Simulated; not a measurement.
## Second-order optical response of BN

Aim: the second-order susceptibility of BN, which has no centre of inversion. The cell comes from an older database entry, whose edges can differ from later determinations, mostly by under a per cent.

Calculated with an electronic-structure code; DFT, PBE, plane-wave PAW, default files, scalar-relativistic, independent-particle optical response without local fields.

This is a report of a sequence of runs, with most program output left out.

The database entry behind the starting cell has ideal inner coordinates that were not refined, so it need not match the best structure at ambient conditions.

**1. Set-up**

It takes space group P6_3mc (No. 186, hexagonal). Conventional cell: a = 2.536 Å, b = 2.536 Å, c = 4.199 Å, α = 90.00°, β = 90.00°, γ = 120.00°. N has 4 B at 1.56 to 1.57 Å nearest. B has 4 N at 1.56 to 1.57 Å nearest. Farther neighbours and most contacts between anions are not listed.

**2. Ground state and bands**

First the ground state: is it a metal or has it a gap?

This step: DFT, PBE, plane-wave PAW, default files, scalar-relativistic, ground state.

input.yaml reads:

```yaml
crystal:
  lattice:
    - [2.536, 0.0, 0.0]
    - [-1.268, 2.196240424, 0.0]
    - [0.0, 0.0, 4.199]
  atoms:
    - { symbol: "N", position: [0.3333333333, 0.6666666667, 0.875] }
    - { symbol: "N", position: [0.6666666667, 0.3333333333, 0.375] }
    - { symbol: B, position: [0.3333333333, 0.6666666667, 0.5] }
    - { symbol: B, position: [0.6666666667, 0.3333333333, 0.0] }
kpoints:
  mp_grid: { grid: [10, 10, 5] }
  band_path:
    path:
      - [[0.0, 0.0, 0.0], [0.5, 0.0, 0.0], [0.33333333, 0.33333333, 0.0], [0.0, 0.0, 0.0], [0.0, 0.0, 0.5], [0.5, 0.0, 0.5], [0.33333333, 0.33333333, 0.5], [0.0, 0.0, 0.5]]
      - [[0.5, 0.0, 0.5], [0.5, 0.0, 0.0]]
      - [[0.33333333, 0.33333333, 0.0], [0.33333333, 0.33333333, 0.5]]
    npoints: 6
scf:
  occupations: { method: fermi_dirac, width: 0.05 }
  n_extra_bands: 8
hamiltonian:
  xc: pbe
  pseudopotentials: { kind: paw }
output:
  forces: true
  stress: true
  populations: true
  write_bands: true
  write_density: true
  write_potential: true
  elf: true
  volumetric_format: npy
```

Run with:

```console
$ dft run input.yaml --threads 4 --pin off --max-ram 8192MiB --backend cpu --events-out ev --progress --plain --runs-dir out
```

Wall time 1.3 s (4 threads of Arm Neoverse V2, shared host); peak memory 0.29 GiB.

Numbers from this step:

* free energy: -1084.4707 eV
* Fermi energy: 14.18 eV
* gap by band count: 5.415 eV
* electrons: 16
* symmetry operations: 12
* pressure: 7.975 GPa
* gap on the k-mesh: 5.415 eV
* volume: 23.39 Å³
* gap on the path: 5.218 eV
* least direct gap on the path: 8.361 eV

There is a gap, 5.22 eV on the path. The cell is left with a pressure of 8.0 GPa and forces up to 0.06 eV/Å, as it stands unrelaxed at this level.

**3. Spectrum**

With the density converged, the vertical transitions are summed over the zone.

This step: DFT, PBE, plane-wave PAW, default files, scalar-relativistic, independent-particle optical response without local fields.

input.yaml, the sections that differ from step 2:

```yaml
kpoints:
  mp_grid: { grid: [10, 10, 5] }
scf:
  occupations: { method: fixed }
output:
  optics:
    e_range: [0, 22]
    de: 0.05
    sigma: 0.15
    nscf_kmesh: { grid: [15, 15, 8] }
    bands: { spectra_wanted_up_to: 22 }
# crystal, hamiltonian: as in step 2
```

It took 11 s on 4 threads; peak memory 0.66 GiB; 41 s of CPU time.

Read-outs, printed or worked out from the files:

| Quantity | Value |
| --- | --- |
| electronic dielectric constant ε∞, mean over x, y and z (by symmetry where fewer were run) | 4.708 |
| absorption onset, first axis (α over 10⁴ cm⁻¹, or the direct gap if that lies higher) | 8.477 eV |
| main peak of Im epsilon, first axis | 10.80 eV |
| least direct gap on the mesh | 8.363 eV |
| bands summed | 25 |
| spectra valid up to | 31.46 eV |
| program's estimate of the k-sum error in Im epsilon | 0.11 % |
| electrons in the f-sum | 13.00 |

The Im ε has structure finer than the step of the table below, so its rows give means over 1 eV, whole bins alone (the curve runs from 0 to 22 eV). Peaks (eV: height): E ∥ x or y 10.8: 18.0; E ∥ z 10.7: 15.4, 13.6: 9.93.

The Im ε by photon energy; means over each step:

| photon energy (eV) | E ∥ x or y | E ∥ z |
| --- | --- | --- |
| 7 | 0 | 0 |
| 8 | 0.00721 | 0.0313 |
| 9 | 0.690 | 2.73 |
| 10 | 5.14 | 10.3 |
| 11 | 14.8 | 13.6 |
| 12 | 12.3 | 8.61 |
| 13 | 8.14 | 8.40 |
| 14 | 8.07 | 8.19 |
| 15 | 5.83 | 5.17 |
| 16 | 3.91 | 3.75 |
| 17 | 2.96 | 2.49 |
| 18 | 2.12 | 1.67 |
| 19 | 1.79 | 1.44 |
| 20 | 1.42 | 1.57 |
| 21 | 1.21 | 1.43 |

**4. Second-order susceptibility**

Perturbation theory gives the static χ(2) as a third derivative of the energy, with local fields and without empty bands; it vanishes with a centre of inversion.

This step: DFT, PBE, plane-wave PAW, default files, scalar-relativistic, static second-order response by perturbation theory.

input.yaml: that of step 3 with these lines changed.

```diff
@@ -17,8 +17,3 @@
   pseudopotentials: { kind: paw }
-output:
-  optics:
-    e_range: [0, 22]
-    de: 0.05
-    sigma: 0.15
-    nscf_kmesh: { grid: [15, 15, 8] }
-    bands: { spectra_wanted_up_to: 22 }
+dielectric:
+  raman: true
```

Elapsed: 91 s, on 4 threads; peak memory 1.3 GiB; 6 min of CPU time.

This step gave:

* largest chi(2) component at low energy: 5.398 pm/V

Static second-order susceptibility; symmetry ties some of these components together. Chi2, by row:

| component | χ(2) (pm/V) | d (pm/V) |
| --- | --- | --- |
| xxz | -2.75 | -1.38 |
| yyz | -2.75 | -1.38 |
| zzz | 5.4 | 2.7 |

**5. Summary of results**

```
gap on the path                                                                                                    : 5.22 eV
least direct gap on the path                                                                                       : 8.36 eV
electronic dielectric constant ε∞, mean over x, y and z (by symmetry where fewer were run) (independent particles) : 4.71
absorption onset, first axis (α over 10⁴ cm⁻¹, or the direct gap if that lies higher)                              : 8.48 eV
main peak of Im epsilon, first axis                                                                                : 10.8 eV
largest chi(2) component at low energy (second-order susceptibility)                                               : 5.40 pm/V
```

What this shows: The largest component at low energy is 5.40 pm/V. In the base spectrum excitons and phonon-assisted transitions are missing, and so are local fields; PBE gaps are as a rule too small, which pulls the onset down and ε∞ up. In the base run ε includes the program's bounded estimate of what the bands above those summed add.

[Logs are printed without paths, hosts, clocks, repeated set-up lines and the standing remarks that a program may print on its own settings, such as how far it seeks lower states.]

[Hosts, paths, dates, database ids (printed as entryN), source tags and the programs' standing remarks are cut or masked in the printed files.]
